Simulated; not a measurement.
# Sn_Si (−1) in a 54-atom cell of Si (Fd-3m), part 3 of 3

Aim: the structure, spin and electronic states of Sn_Si in Si (Fd-3m) with charge −1. The model is a cell of 54 host atoms with 1 Si taken out and 1 Sn put in.

Plane-wave PAW DFT, r2SCAN; relaxation and single points of a defect supercell at fixed charge in a uniform background.

So far: Set-up; Geometry, r2SCAN; Single point on the relaxed structure.

## (4) One more run at this charge

Level of this step: plane-wave DFT, r2SCAN; single point of a charged defect supercell on the structure relaxed with r2SCAN, settings changed.

The same structure is run with another model, to see what that does to the forces and levels; the change is named below.

qm1_M1.try0/input.yaml reads:

```yaml
crystal:
  lattice:
    - [0.0, 8.1655536, 8.1655536]
    - [8.1655536, 0.0, 8.1655536]
    - [8.1655536, 8.1655536, 0.0]
  atoms:
    - { symbol: Si, position: [0.2499529, 0.25020063, 0.24982588] }
    - { symbol: Si, position: [0.16621664, 0.16665543, 0.16641578] }
[... 6 atom lines left out ...]
    - { symbol: Si, position: [0.23322845, 0.58890548, 0.58892891] }
[... 2 atom lines left out ...]
    - { symbol: Si, position: [0.16459234, 0.49999362, 0.83570164] }
[... 8 atom lines left out ...]
    - { symbol: Si, position: [0.5889508, 0.2332692, 0.58884784] }
    - { symbol: Si, position: [0.49969684, 0.16459465, 0.49985961] }
[... 1 atom line left out ...]
    - { symbol: Si, position: [0.49982087, 0.16480351, 0.83556569] }
    - { symbol: Si, position: [0.58885852, 0.5892303, 0.23283491] }
    - { symbol: Si, position: [0.49970274, 0.49992605, 0.16452412] }
    - { symbol: Si, position: [0.58888464, 0.58918466, 0.58858867] }
    - { symbol: Sn, position: [0.50001689, 0.50007881, 0.4997857] }
[... 1 atom line left out ...]
    - { symbol: Si, position: [0.49984796, 0.50012455, 0.83539543] }
[... 9 atom lines left out ...]
    - { symbol: Si, position: [0.83591845, 0.16463871, 0.49954852] }
[... 3 atom lines left out ...]
    - { symbol: Si, position: [0.83561757, 0.50011024, 0.16439277] }
[... 9 atom lines left out ...]
    - { symbol: Si, position: [0.83311399, 0.83327222, 0.83296535] }
  host:
    repeats: [3, 3, 3]
    atoms:
      - { symbol: Si, position: [0.75, 0.75, 0.75] }
      - { symbol: Si, position: [0.5, 0.5, 0.5] }
total_charge: -1
basis:
  ecutwfc: 500
  xc_grid: 2
hamiltonian:
  xc: r2scan
  dispersion: d3bjatm
kpoints:
  mp_grid: { grid: [1, 1, 1] }
magnetization:
  spin_polarized: true
  initial_magnetization: 1
  spin_locking: { lock_magnetization: hard }
scf:
  occupations: { method: fixed }
  mixing: { preconditioner: kerker }
  max_iter: 80
output:
  forces: true
  eigenvalues: true
  charged_corrections:
    epsilon: 13.31
    static_epsilon: 13.31
    defect_position: [0.5, 0.5, 0.5]
```

The run is started by

```bash
dft run input.yaml --threads 4 --pin off --max-ram 6594MiB --backend cpu --events-out ev --progress --plain --runs-dir out
```

Numbers of over 12 decimals in the logs are rounded to 6 here.

The log of the run:

```text
[...]
Crystal: 54 atoms, lattice volume = 1088.897 Å³
Basis set: ecut = 500 eV, 27581 PW (Γ), exchange–correlation on 180×180×180 points (8 copies of the dense FFT grid, shifted against one another)
Bands: 168, of which v1, the nominal top of the filled ones, is band 114 counted from 1 (113 counted from 0)
Symmetry: 1 space group operations
[...]
k-points: 1
[...]
Starting moments: Σ|m| = 1 μB on 54 of 54 sites
[...]
spin=Collinear: Kerker preconditioning applied to the charge; magnetization (m = ρ↑ − ρ↓) channel mixes plain (no charge-response kernel on spin).
SCF iter   1: F=—  HF=-39891.658803 eV  |F-HF|=—  |Δ(HF+E_count)|=         —  Δρ=2.53e-2 (↑2.49e-2 ↓2.53e-2)  dr2=2.51e1  dr2_τ=1.25e-1  dr2_m=3.72e-3  M=1.000 μB ∫|m|=1.004 μB  β_m=1.20  ethr=3.10e-3  ⟨swp⟩=5.0  Hψ=1244  notcnv=0  defer=98
[...]
SCF iter  16: F=-39892.130949 eV  HF=-39892.130949 eV  |F-HF|=1.44e-8  |Δ(HF+E_count)|=   1.58e-9  Δρ=3.58e-7 (↑3.40e-7 ↓3.58e-7)  dr2=1.02e-8  dr2_τ=8.06e-12  dr2_m=1.03e-10  M=1.000 μB ∫|m|=1.329 μB  ethr=9.90e-12  ⟨swp⟩=3.0  Hψ=788  notcnv=0
SCF 1 converged in 16 iterations: F = -39892.130949 eV  dr2 = 1.02e-8
[...]
SCF converged after 16 iterations
Magnetization: 1.0000 μB (114.0000 up, 113.0000 down)
Absolute magnetization: 1.3317 μB (∫|ρ↑−ρ↓|, with the PAW one-centre terms)
[...]
Per-site moments (μB) at R_I (Å): [(0.011424, 0.974589), (0.00773287, 0.971178), (0.00373392, 0.970588), [... 51 left out ...]
Free energy (F): -39892.130949 eV
[...]
Internal energy: -39892.130949 eV  (E = F + TS)
E sigma→0 (E₀):  -39892.130949 eV
Fermi energy:    7.072706 (↑ 7.072706, ↓ 6.384989) eV
[...]
--- Forces (eV/Å), atoms counted from 1 ---
  atom   1  Si     0.00845939    -0.00211924    -0.00657864
  atom   2  Si    -0.00485858     0.00138205     0.01817637
  [... 6 atoms left out ...]
  atom   9  Si     0.00180439    -0.01288121     0.00755960
  [... 2 atoms left out ...]
  atom  12  Si     0.00402186    -0.01526317    -0.01570403
  [... 8 atoms left out ...]
  atom  21  Si    -0.00819173    -0.00326146     0.00450900
  atom  22  Si    -0.00340317    -0.00246335     0.00998355
  [... 1 atom left out ...]
  atom  24  Si    -0.00384712     0.01733629    -0.00373209
  atom  25  Si     0.00597058     0.00925506    -0.01045301
  [... 1 atom left out ...]
  atom  27  Si     0.00185987     0.00135364     0.00504446
  atom  28  Sn    -0.00368688    -0.00521848     0.00375866
  [... 1 atom left out ...]
  atom  30  Si     0.00894888     0.01503968     0.00731917
  [... 13 atoms left out ...]
  atom  44  Si    -0.00233791     0.00876901     0.00822970
  [... 10 atoms left out ...]
  max |Σ_I F_I| component: 1.81e-3 eV/Å
--- Charged-cell corrections in eV (Makov–Payne, q = -1.000 e, ε = 13.310) ---
[...]
E_corr1          = +0.151864  (monopole, q²α_M/2εL)
[...]
--- Band table (eV) ---
[...]
```

Wall time 38 s (4 threads of Arm Neoverse V2, shared host); peak memory 2.4 GiB.

The change under test: hamiltonian.dispersion = "d3bjatm" and scf.mixing.preconditioner = "kerker". Keys that steer the run, such as step limits, occupations and the start, can differ too, as the input shows.

With another functional, other potentials or another cell content the total energies don't compare. The largest force component is 0.019 eV/Å, against 0.020 at the end of the first run.

From the caveats of place-levels on the r2SCAN run of this state at a 2×2×2 shifted mesh, each cut to its opening words:

- charge −1 (1 μB): how wide its charge is, is not read beside other atoms or cores, and a band state would take no correction
- charge −1 (1 μB): a band-filling correction moves a carrier to the host's band edge, which changes its energy by -0.282 eV
- charge −1 (1 μB): its alignment with the host at atomic sites is doubtful: the mean over the far sites moves by +0.0588 eV from their farther parts to their nearer, more than [...]
- charge −1 (1 μB): its moments are held at its close (magnetization.spin_locking), by a field of 0.024 eV a Bohr magneton, and its energy and levels are of the state that this [...]
- charge −1 (1 μB): flagged: stability check not made

## (5) Outcome

| Quantity | Value |
| --- | --- |
| charge | −1 |
| total moment | 1.00 μB, locked in the input |
| energy gained in the first finished relaxation of this state as set up | 3.06 eV, from the randomly displaced start |
| largest displacement from the ideal sites | 0.16 Å |
| neighbours of Sn28 | Si 2.52, Si 2.52, Si 2.52, Si 2.52, Si 3.87, Si 3.87, Si 3.87, Si 3.87, Si 3.88, Si 3.88, Si 3.88, Si 3.88, Si 3.88, Si 3.88 Å |
| move of Sn28 off its site | 0.00 Å |
| states at the filling edge | highest filled above lowest empty |

At charge −1 the cell relaxes by 3.06 eV from its start (a figure that depends in part on that start) in its first finished relaxation; after the last one (r2SCAN) atoms stand up to 0.16 Å from the ideal sites. place-levels (r2SCAN) holds charge −1 at 1 μB, and puts (0/−1) at 0.81 eV (with band filling) above the valence top, with a gap of 0.77 eV. The energy fell by 3.065 eV from the randomly displaced start; against the sites as typed, Si25 ends farthest off, by 0.16 Å, once the mean shift is taken out. Under r2SCAN at a 2×2×2 shifted mesh, the highest filled level lies above the lowest empty one, over k-points or spin channels, under a smearing of 0.01 eV. Under r2SCAN at a 2×2×2 shifted mesh, the place-levels run that reads this state adds a band-filling term of -0.28 eV, which it does where it finds carriers beyond a band edge of the host. Under r2SCAN the spin or a carrier reads as spread out; as far as it is, those hyperfine couplings shrink as the cell grows and aren't those of a centre alone. What this leaves open: r2SCAN makes the gap too small and tends to spread out bound carriers; spin–orbit coupling, which can matter with heavy atoms, is left out; force components of up to 0.17 eV/Å remain in a run at the final settings.

[Logs are printed without paths, hosts, clocks, repeated set-up lines and the standing remarks that a program may print on its own settings, such as how far it seeks lower states.]

[Hosts, paths, dates, database ids (printed as entryN), source tags and the programs' standing remarks are cut or masked in the printed files.]

[A defect's name tells the site on which it was built; relaxed atoms can leave that site.]

[For some hosts the program warned that the k-mesh of the response run may be too coarse for force constants and the static dielectric constant; such warnings are not shown here.]
